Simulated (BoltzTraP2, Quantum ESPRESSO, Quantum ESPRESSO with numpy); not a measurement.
# Strain and the band edges of AlP, part 2 of 2

Wanted: volume and shear deformation potentials of AlP, with elastic constants from the same runs.

Quantum ESPRESSO 7.5; DFT PBEsol, scalar-relativistic, plane waves, PseudoDojo norm-conserving pseudopotentials.

So far. Step 10 (Ground state of the strained cell: along z, -1 %): The run ends at a pressure of 1.80 GPa.

The database entry behind the starting cell differs from later determinations by our own check (0.1 to 0.3 % short, probably kX units), so it need not match the best structure at ambient conditions.

## 14. Ground state of the strained cell: shear along [111], -1 %

The opposite sign, so that central differences cancel the even orders.

The cell differs from the one that the last finished run ended in (a 3.893 → 3.816 Å, b 3.893 → 3.816 Å, c 3.893 → 3.816 Å, α 58.7 → 61.3°, β 58.7 → 61.3°, γ 58.7 → 61.3°).

The input, relax.in:

```
&CONTROL
  calculation   = 'relax'
  prefix        = 'x'
  outdir        = './tmp'
  pseudo_dir    = './pseudo'
  tprnfor       = .true.
  tstress       = .true.
  forc_conv_thr = 2.0d-05
  etot_conv_thr = 1.0d-07
  nstep         = 40
/
&SYSTEM
  ibrav       = 0
  nat         = 2
  ntyp        = 2
  ecutwfc     = 44.0
  occupations = 'fixed'
  nbnd        = 6
/
&ELECTRONS
  conv_thr         = 1.0d-10
  mixing_beta      = 0.7
  electron_maxstep = 100
/
&IONS
/
ATOMIC_SPECIES
 Al     26.9815  Al.upf
 P      30.9738  P.upf
CELL_PARAMETERS angstrom
    -0.054510000    2.698245000    2.698245000
     2.698245000   -0.054510000    2.698245000
     2.698245000    2.698245000   -0.054510000
ATOMIC_POSITIONS crystal
 Al     0.000000000   0.000000000   0.000000000
 P      0.750000000   0.750000000   0.750000000
K_POINTS automatic
 8 8 8 0 0 0
```

Command:

```sh
OMP_NUM_THREADS=1 mpirun -n 8 pw.x -nk 8 -in relax.in > relax.out
```

The job ended after 4 s (8 MPI ranks of Arm Neoverse V2, shared host; peak memory 0.28 GiB).

The relaxation ends 2.6 meV an atom lower, with a largest force of 2.3e-4 eV/Å.

## 15. Strained cell: shear along [111], -1 %

The input, bands.in:

```
&CONTROL
  verbosity = 'high'
  calculation   = 'bands'
  prefix        = 'x'
  outdir        = './tmp'
  pseudo_dir    = './pseudo'
/
&SYSTEM
  nbnd = 12
  ibrav       = 0
  nat         = 2
  ntyp        = 2
  ecutwfc     = 44.0
  occupations = 'fixed'
/
&ELECTRONS
  diago_full_acc = .true.
  diago_thr_init = 1.0d-9
  conv_thr         = 1.0d-10
  mixing_beta      = 0.7
  electron_maxstep = 100
/
ATOMIC_SPECIES
 Al     26.9815  Al.upf
 P      30.9738  P.upf
CELL_PARAMETERS angstrom
    -0.054510000    2.698245000    2.698245000
     2.698245000   -0.054510000    2.698245000
     2.698245000    2.698245000   -0.054510000
ATOMIC_POSITIONS crystal
 Al     0.001676156   0.001676156   0.001676156
 P      0.748323844   0.748323844   0.748323844
K_POINTS crystal
 4
   0.000000000  0.500000000  0.500000000 1
   0.500000000  0.000000000  0.500000000 1
   0.500000000  0.500000000  0.000000000 1
   0.000000000  0.000000000  0.000000000 1
```

Command:

```sh
OMP_NUM_THREADS=1 mpirun -n 8 pw.x -nk 8 -in bands.in > bands.out
```

It took 0.89 s on 8 MPI ranks; peak memory 0.28 GiB; 6.2 s of CPU time.

From the highest filled level of the list; bands 1 to 4 are filled. Levels at the listed points:

| k1 | k2 | k3 | band 2 (eV) | band 3 (eV) | band 4 (eV) | band 5 (eV) | band 6 (eV) | band 7 (eV) |
| --- | --- | --- | --- | --- | --- | --- | --- | --- |
| 0 | 0.5 | 0.5 | -5.529 | -2.432 | -2.179 | 1.229 | 2.219 | 10.71 |
| 0.5 | 0 | 0.5 | -5.529 | -2.432 | -2.179 | 1.229 | 2.219 | 10.71 |
| 0.5 | 0.5 | 0 | -5.529 | -2.432 | -2.179 | 1.229 | 2.219 | 10.71 |
| 0 | 0 | 0 | -0.254 | -0.254 | 0 | 2.982 | 4.213 | 4.213 |

## 16. Deformation potentials

Levels of different cells share no zero. Differences between bands need none; single edges are taken against the potential at the nuclei.

This step: DFT PBEsol, scalar-relativistic, plane waves, PseudoDojo norm-conserving pseudopotentials (Quantum ESPRESSO with numpy post-processing).

This step gave:

```yaml
bulk_modulus: 90.5 GPa
conduction_volume_potential: 3.519 eV, from the electrostatic potential at the nuclei
valence_volume_potential: 1.549 eV, from the electrostatic potential at the nuclei
c11: 131.2 GPa
c12: 69.8 GPa
c44: 60.4 GPa
shear_deformation_potential_b: -1.582 eV (Bir-Pikus, valence band at Γ)
shear_deformation_potential_d: -5.033 eV (Bir-Pikus, valence band at Γ)
u_of_the_x_valleys: 5.256 eV, Herring-Vogt Xi_u of that conduction valley
effective_acoustic_potentials: 5.16, 7.13 eV, electrons and holes, as the scattering model takes them: the volume part, with a shear part where a uniaxial potential or b and d were obtained; below cubic symmetry the r.m.s. over the strain directions that were run, each counted once
volume_deformation_potential_of_the_gap: 1.969 eV, dE_gap/dlnV
pressure_coefficient_of_the_gap: -21.8 meV/GPa
```

Central differences at +-0.01; hydro per unit volume strain; trig: xy = yz = xz; mean over a degenerate set; potential at the nuclei: smooth potential under a Gaussian of 0.2 Å, mean over atoms; neither reference gives absolute potentials. Deformation, by row:

| strain | band | point | kx (Å⁻¹) | ky (Å⁻¹) | kz (Å⁻¹) | dE/d(strain), from the electrostatic potential at the nuclei (eV) | the same from the deepest semicore band (eV) | lowest branch less the mean (eV) | highest branch less the mean (eV) |
| --- | --- | --- | --- | --- | --- | --- | --- | --- | --- |
| hydro | conduction | X | -1.153 | 0 | 0 | 3.519 | - | - | - |
| hydro | valence | Γ | 0 | 0 | 0 | 1.549 | - | 0 | 0 |
| zz | conduction | X | -1.153 | 0 | 0 | 1.766 | - | - | - |
| zz | conduction | X | 0 | 0 | -1.153 | 7.023 | - | - | - |
| zz | valence | Γ | 0 | 0 | 0 | 1.551 | - | -3.164 | 1.582 |
| trig | conduction | X | -1.153 | 0 | 0 | 0.057 | - | - | - |
| trig | valence | Γ | 0 | 0 | 0 | 0.001 | - | -17.43 | 8.717 |

One per cent more volume, by uniform scaling, moves the gap of 1.43 eV by +20 meV.

## 17. Outcome

```yaml
bulk_modulus: 90.5 GPa
conduction_volume_potential: 3.519 eV, from the electrostatic potential at the nuclei
valence_volume_potential: 1.549 eV, from the electrostatic potential at the nuclei
c11: 131.2 GPa
c12: 69.8 GPa
c44: 60.4 GPa
shear_deformation_potential_b: -1.582 eV (Bir-Pikus, valence band at Γ)
shear_deformation_potential_d: -5.033 eV (Bir-Pikus, valence band at Γ)
u_of_the_x_valleys: 5.256 eV, Herring-Vogt Xi_u of that conduction valley
effective_acoustic_potentials: 5.16, 7.13 eV, electrons and holes, as the scattering model takes them: the volume part, with a shear part where a uniaxial potential or b and d were obtained; below cubic symmetry the r.m.s. over the strain directions that were run, each counted once
volume_deformation_potential_of_the_gap: 1.969 eV, dE_gap/dlnV
pressure_coefficient_of_the_gap: -21.8 meV/GPa
```

In words: The gap changes by 1.97 eV per unit of uniform volume strain, and by -22 meV per GPa of hydrostatic pressure. Uniform shrinking of the cell narrows the gap. A stretch along a cube axis splits the equivalent conduction valleys, which repopulates them and changes the conductivity mass. Differences between bands need no reference. Shifts of a single edge depend on the reference, and the one used here is not absolute. Without spin–orbit coupling the valence top is threefold; the coupling would split off one band and change the heavy-hole masses.

[Launcher and loader lines and one remark on files are left out of these logs.]

[Logs are printed without paths, hosts, clocks, repeated set-up lines and the standing remarks that a program may print on its own settings, such as how far it seeks lower states.]

[Hosts, paths, dates, database ids (printed as entryN), source tags and the programs' standing remarks are cut or masked in the printed files.]
